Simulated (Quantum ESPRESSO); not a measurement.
# Collinear magnetic orders of CrBr2 with Quantum ESPRESSO, part 2 of 2

Does CrBr2 prefer parallel or opposed moments, or none?

Quantum ESPRESSO 7.5; PBE; plane waves with GBRV 1.5 PBE potentials, no spin-orbit coupling.

So far, absolute magnetization (μB): step 2 (run 1 (ferro ++)) 8.42.

**3. Run 2 (antiferro +−)**

pw.in

```
&CONTROL
  calculation = 'scf'
  prefix = 'pwscf'
  outdir = './tmp'
  pseudo_dir = './pseudo'
  disk_io = 'nowf'
/
&SYSTEM
  ibrav = 0
  celldm(1) = 8
  nat = 6
  ntyp = 3
  ecutwfc = 40
  ecutrho = 280
  nbnd = 38
  occupations = 'smearing'
  smearing = 'fd'
  degauss = 0.00734986
  nspin = 2
  starting_magnetization(1) = 0.2143
  starting_magnetization(2) = -0.2143
  starting_magnetization(3) = 0
/
&ELECTRONS
  conv_thr = 1.2d-08
  electron_maxstep = 150
  mixing_beta = 0.3
/
ATOMIC_SPECIES
Cr1    51.9961 cr_pbe_v1.5.uspp.F.UPF
Cr2    51.9961 cr_pbe_v1.5.uspp.F.UPF
Br     79.9040 br_pbe_v1.4.uspp.F.UPF
CELL_PARAMETERS alat
   1.5925636207234    0.0000000000000    0.0000000000000
   0.0000000000000    1.5925636207234    0.0000000000000
   0.0000000000000    0.0000000000000    0.8853510985489
ATOMIC_POSITIONS crystal
Cr1     0.0000000000    0.0000000000    0.0000000000
Cr2     0.5000000000    0.5000000000    0.5000000000
Br      0.3180190000    0.3180190000    0.0000000000
Br      0.6819810000    0.6819810000    0.0000000000
Br      0.1819810000    0.8180190000    0.5000000000
Br      0.8180190000    0.1819810000    0.5000000000
K_POINTS automatic
6 6 6 0 0 0
```

Command:

```bash
> OMP_NUM_THREADS=1 mpirun -n 2 pw.x -nk 2 -in pw.in > pw.out
```

What it wrote:

```text
[banner, memory and clock lines left out]
Program PWSCF v.7.5 starts

     Message from routine setup:
     using ibrav=0 with symmetry is DISCOURAGED, use correct ibrav instead

     bravais-lattice index     =            0
     lattice parameter (alat)  =       8.0000  a.u.
     unit-cell volume          =    1149.6856 (a.u.)^3
     number of atoms/cell      =            6
     number of atomic types    =            3
     number of electrons       =        56.00
     number of Kohn-Sham states=           38
     kinetic-energy cutoff     =      40.0000  Ry
     charge density cutoff     =     280.0000  Ry
     scf convergence threshold =      1.2E-08
     mixing beta               =       0.3000
     number of iterations used =            8  plain     mixing
     Exchange-correlation=  SLA  PW   PBX  PBC
                           (   1   4   3   4   0   0   0)

     celldm(1)=   8.000000  celldm(2)=   0.000000  celldm(3)=   0.000000
     celldm(4)=   0.000000  celldm(5)=   0.000000  celldm(6)=   0.000000

     crystal axes: (cart. coord. in units of alat)
               a(1) = (   1.592564   0.000000   0.000000 )
               a(2) = (   0.000000   1.592564   0.000000 )
               a(3) = (   0.000000   0.000000   0.885351 )

     reciprocal axes: (cart. coord. in units 2 pi/alat)
               b(1) = (  0.627918  0.000000  0.000000 )
               b(2) = (  0.000000  0.627918  0.000000 )
               b(3) = (  0.000000  0.000000  1.129495 )

     PseudoPot. # 1 for Cr read from file:
     cr_pbe_v1.5.uspp.F.UPF
     Pseudo is Ultrasoft + core correction, Zval = 14.0

     PseudoPot. # 2 for Cr read from file:
     cr_pbe_v1.5.uspp.F.UPF
     Pseudo is Ultrasoft + core correction, Zval = 14.0

     PseudoPot. # 3 for Br read from file:
     br_pbe_v1.4.uspp.F.UPF
     Pseudo is Ultrasoft + core correction, Zval =  7.0

     atomic species   valence    mass     pseudopotential
     Cr1              14.00    51.99610     Cr( 1.00)
     Cr2              14.00    51.99610     Cr( 1.00)
     Br                7.00    79.90400     Br( 1.00)

     Starting magnetic structure
     atomic species   magnetization
     Cr1             0.214
     Cr2            -0.214
     Br              0.000

      8 Sym. Ops., with inversion, found

   Cartesian axes

     site n.     atom                  positions (alat units)
         1        Cr1    tau(   1) = (   0.0000000   0.0000000   0.0000000  )
         2        Cr2    tau(   2) = (   0.7962818   0.7962818   0.4426755  )
         3        Br     tau(   3) = (   0.5064655   0.5064655   0.0000000  )
         4        Br     tau(   4) = (   1.0860981   1.0860981   0.0000000  )
         5        Br     tau(   5) = (   0.2898163   1.3027473   0.4426755  )
         6        Br     tau(   6) = (   1.3027473   0.2898163   0.4426755  )

     number of k points=    52  Fermi-Dirac smearing, width (Ry)=  0.0073
                       cart. coord. in units 2pi/alat
        k(    1) = (   0.0000000   0.0000000   0.0000000), wk =   0.0046296
        k(    2) = (   0.0000000   0.0000000   0.1882492), wk =   0.0092593
        k(    3) = (   0.0000000   0.0000000   0.3764985), wk =   0.0092593
        k(    4) = (   0.0000000   0.0000000  -0.5647477), wk =   0.0046296
        k(    5) = (   0.0000000   0.1046531   0.0000000), wk =   0.0185185
        [... 47 further k-points ...]

     Dense  grid:    90813 G-vectors     FFT dimensions: (  72,  72,  40)

     Smooth grid:    39257 G-vectors     FFT dimensions: (  54,  54,  30)

     Check: negative core charge=   -0.000002
     Generating pointlists ...
     new r_m :   0.2489 (alat units)  1.9908 (a.u.) for type    1
     new r_m :   0.2489 (alat units)  1.9908 (a.u.) for type    2
     new r_m :   0.2489 (alat units)  1.9908 (a.u.) for type    3

     Initial potential from superposition of free atoms

     starting charge      53.9999, renormalised to      56.0000

     negative rho (up, down):  1.847E-03 1.847E-03
     Starting wfcs are   36 randomized atomic wfcs +    2 random wfcs

     Self-consistent Calculation

     iteration #  1     ecut=    40.00 Ry     beta= 0.30
     Davidson diagonalization with overlap
     ethr =  1.00E-02,  avg # of iterations =  4.9

     Threshold (ethr) on eigenvalues was too large:
     Diagonalizing with lowered threshold

     Davidson diagonalization with overlap
     ethr =  3.94E-04,  avg # of iterations =  3.8

     negative rho (up, down):  1.798E-03 1.798E-03

     total energy              =    -538.57549398 Ry
     estimated scf accuracy    <       0.28347818 Ry

     total magnetization       =    -0.00 Bohr mag/cell
     absolute magnetization    =     7.67 Bohr mag/cell

     iteration #  2     ecut=    40.00 Ry     beta= 0.30
     Davidson diagonalization with overlap
     ethr =  5.06E-04,  avg # of iterations =  2.7

     negative rho (up, down):  1.677E-03 1.677E-03

     total energy              =    -538.61953670 Ry
     estimated scf accuracy    <       0.07138856 Ry

     total magnetization       =     0.00 Bohr mag/cell
     absolute magnetization    =     7.94 Bohr mag/cell

     [... further iterations left out ...]

     iteration # 11     ecut=    40.00 Ry     beta= 0.30
     Davidson diagonalization with overlap
     ethr =  6.43E-11,  avg # of iterations =  3.1

     negative rho (up, down):  4.812E-03 4.812E-03

     total energy              =    -538.64974084 Ry
     estimated scf accuracy    <       0.00000002 Ry

     total magnetization       =    -0.00 Bohr mag/cell
     absolute magnetization    =     8.19 Bohr mag/cell

     iteration # 12     ecut=    40.00 Ry     beta= 0.30
     Davidson diagonalization with overlap
     ethr =  3.84E-11,  avg # of iterations =  2.0

     negative rho (up, down):  4.812E-03 4.812E-03

     Magnetic moment per site  (integrated on atomic sphere of radius R)
     atom   1 (R=0.249)  charge= 12.1081  magn=  3.4631
     atom   2 (R=0.249)  charge= 12.1081  magn= -3.4631
     atom   3 (R=0.249)  charge=  4.8763  magn=  0.0380
     atom   4 (R=0.249)  charge=  4.8763  magn=  0.0380
     atom   5 (R=0.249)  charge=  4.8763  magn= -0.0380
     atom   6 (R=0.249)  charge=  4.8763  magn= -0.0380

     End of self-consistent calculation

     Number of k-points >= 100: set verbosity='high' to print the bands.

     the Fermi energy is     5.1654 ev

!    total energy              =    -538.64974116 Ry
     estimated scf accuracy    <          6.1E-10 Ry
     smearing contrib. (-TS)   =      -0.00189604 Ry
     internal energy E=F+TS    =    -538.64784512 Ry

     The total energy is F=E-TS. E is the sum of the following terms:
     one-electron contribution =    -311.29756021 Ry
     hartree contribution      =     171.28546826 Ry
     xc contribution           =    -149.83309954 Ry
     ewald contribution        =    -248.80265363 Ry

     total magnetization       =    -0.00 Bohr mag/cell
     absolute magnetization    =     8.19 Bohr mag/cell

     convergence has been achieved in  12 iterations
```

Wall time 4.7 min (2 MPI ranks of Arm Neoverse V1, shared host); peak memory 0.78 GiB; 9.3 min of CPU time.

Spin moment in the atom's sphere by atom:

```tsv
atom	spin moment in the atom's sphere (μB)
Cr1	3.46
Cr2	-3.46
Br3	0.04
Br4	0.04
Br5	-0.04
Br6	-0.04
```

This step gave:

- smearing term TS: 0.02580 eV
- magnetization: 0 μB
- absolute magnetization: 8.187 μB
- final state: antiferromagnetic

**4. Start 3: no spin polarisation**

pw.in, as its differences from that of step 3:

```diff
@@ -11,3 +11,3 @@
   nat = 6
-  ntyp = 3
+  ntyp = 2
   ecutwfc = 40
@@ -18,6 +18,2 @@
   degauss = 0.00734986
-  nspin = 2
-  starting_magnetization(1) = 0.2143
-  starting_magnetization(2) = -0.2143
-  starting_magnetization(3) = 0
 /
@@ -29,4 +25,3 @@
 ATOMIC_SPECIES
-Cr1    51.9961 cr_pbe_v1.5.uspp.F.UPF
-Cr2    51.9961 cr_pbe_v1.5.uspp.F.UPF
+Cr     51.9961 cr_pbe_v1.5.uspp.F.UPF
 Br     79.9040 br_pbe_v1.4.uspp.F.UPF
@@ -37,4 +32,4 @@
 ATOMIC_POSITIONS crystal
-Cr1     0.0000000000    0.0000000000    0.0000000000
-Cr2     0.5000000000    0.5000000000    0.5000000000
+Cr      0.0000000000    0.0000000000    0.0000000000
+Cr      0.5000000000    0.5000000000    0.5000000000
 Br      0.3180190000    0.3180190000    0.0000000000
```

What it wrote:

```text
     [... lines left out ...]
Program PWSCF v.7.5 starts
     [... lines left out ...]
     number of atoms/cell      =            6
     [... lines left out ...]
     number of electrons       =        56.00
     number of Kohn-Sham states=           38
     kinetic-energy cutoff     =      40.0000  Ry
     charge density cutoff     =     280.0000  Ry
     scf convergence threshold =      1.2E-08
     [... lines left out ...]
     16 Sym. Ops., with inversion, found ( 8 have fractional translation)
     [... lines left out ...]
     number of k points=    40  Fermi-Dirac smearing, width (Ry)=  0.0073
     [... lines left out ...]
     iteration # 11     ecut=    40.00 Ry     beta= 0.30
     [... lines left out ...]
     the Fermi energy is     5.3602 ev
!    total energy              =    -538.33313652 Ry
     estimated scf accuracy    <       0.00000001 Ry
     smearing contrib. (-TS)   =      -0.04383477 Ry
     [... lines left out ...]
     convergence has been achieved in  11 iterations
```

It took 100 s on 2 MPI ranks; peak memory 0.56 GiB.

Numbers from this step:

```yaml
smearing_term_ts: 0.5964 eV
final_state: non-magnetic (no spin polarisation)
```

**5. What a mistake does**

As a test, an input with a fault in it is run.

pw.in

```
&CONTROL
  calculation = 'scf'
  prefix = 'pwscf'
  outdir = './tmp'
  pseudo_dir = './pseudo'
  disk_io = 'nowf'
/
&SYSTEM
  ibrav = 0
  nat = 6
  ntyp = 2
  ecutwfc = 40
  ecutrho = 280
  nbnd = 41
  occupations = 'smearing'
  smearing = 'fd'
  degauss = 0.00734986
  nspin = 2
  starting_magnetization(1) = 0.2143
  starting_magnetization(2) = 0
/
&ELECTRONS
  conv_thr = 1.2d-08
  electron_maxstep = 100
  mixing_beta = 0.3
/
ATOMIC_SPECIES
Cr     51.9961 missing.upf
Br     79.9040 br_pbe_v1.4.uspp.F.UPF
CELL_PARAMETERS angstrom
   6.7419870000    0.0000000000    0.0000000000
   0.0000000000    6.7419870000    0.0000000000
   0.0000000000    0.0000000000    3.7480610000
ATOMIC_POSITIONS crystal
Cr      0.0000000000    0.0000000000    0.0000000000
Cr      0.5000000000    0.5000000000    0.5000000000
Br      0.3180190000    0.3180190000    0.0000000000
Br      0.6819810000    0.6819810000    0.0000000000
Br      0.1819810000    0.8180190000    0.5000000000
Br      0.8180190000    0.1819810000    0.5000000000
K_POINTS automatic
6 6 6 0 0 0
```

What it wrote:

```text
     [... lines left out ...]
Program PWSCF v.7.5 starts
     Error in routine readpp (1):
     file ./pseudo/missing.upf not found
 %%%%%%%%%%%%%%%%%%%%%%%%%%%%%%%%%%%%%%%%%%%%%%%%%%%%%%%%%%%%%%%%%%%%%%%%%%%%%%
     stopping ...
```

Run time: 0.74 s. Hardware: 2 MPI ranks; peak memory 0.05 GiB.

The input was rejected at the start.

The program's message: “readpp (1): file ./pseudo/missing.upf not found”

The fault put into the input: a potential file that isn't there.

**6. Energies of the orders**

An order is kept where moments of 0.15 μB or more survive with the typed signs; meshes match where a doubled cell samples the same k points as the first cell.

Orders:

```tsv
start	final state	typed order kept	energy over the lowest (meV a seeded atom)	largest site moment (μB)	net moment (μB a cell of the first run)	mesh matched	CPU time (s)
ferro ++	ferromagnetic	yes	0	3.534	8	yes	456.2
antiferro +-	antiferromagnetic	yes	64.4	3.463	0	yes	558
no spin polarisation	non-magnetic	-	2218	0	0	yes	199.6
```

**7. Outcome**

```yaml
lowest_state_found: ferromagnetic (from ferro ++)
largest_site_moment: 3.53 μB
next_state_with_moments: antiferromagnetic, 64.4 meV a seeded atom higher
state_without_moments: 2218 meV a seeded atom higher
```

Forming the moments gains more than four times the spread of the orders, as local moments do. Only these 3 starts were compared; other wavevectors, canted and longer-period orders were not. Energies are free energies at an electronic temperature of 1160 K, which lowers moments and differences where the moments are itinerant. No Hubbard term acts here. In such compounds local and semilocal functionals without one often delocalise the d electrons, and can shrink or lose moments and miss the size, sign and order of the couplings.

[Logs and program files are shortened in this print: banners, set-up blocks, solver, clock and traceback lines can be left out without a mark of their own.]

[Logs are printed without paths, hosts, clocks, repeated set-up lines and the standing remarks that a program may print on its own settings, such as how far it seeks lower states.]

[Hosts, paths, dates, database ids (printed as entryN), source tags and the programs' standing remarks are cut or masked in the printed files.]

[Where a cell is said to come from a database of computed structures, the database is the Materials Project.]
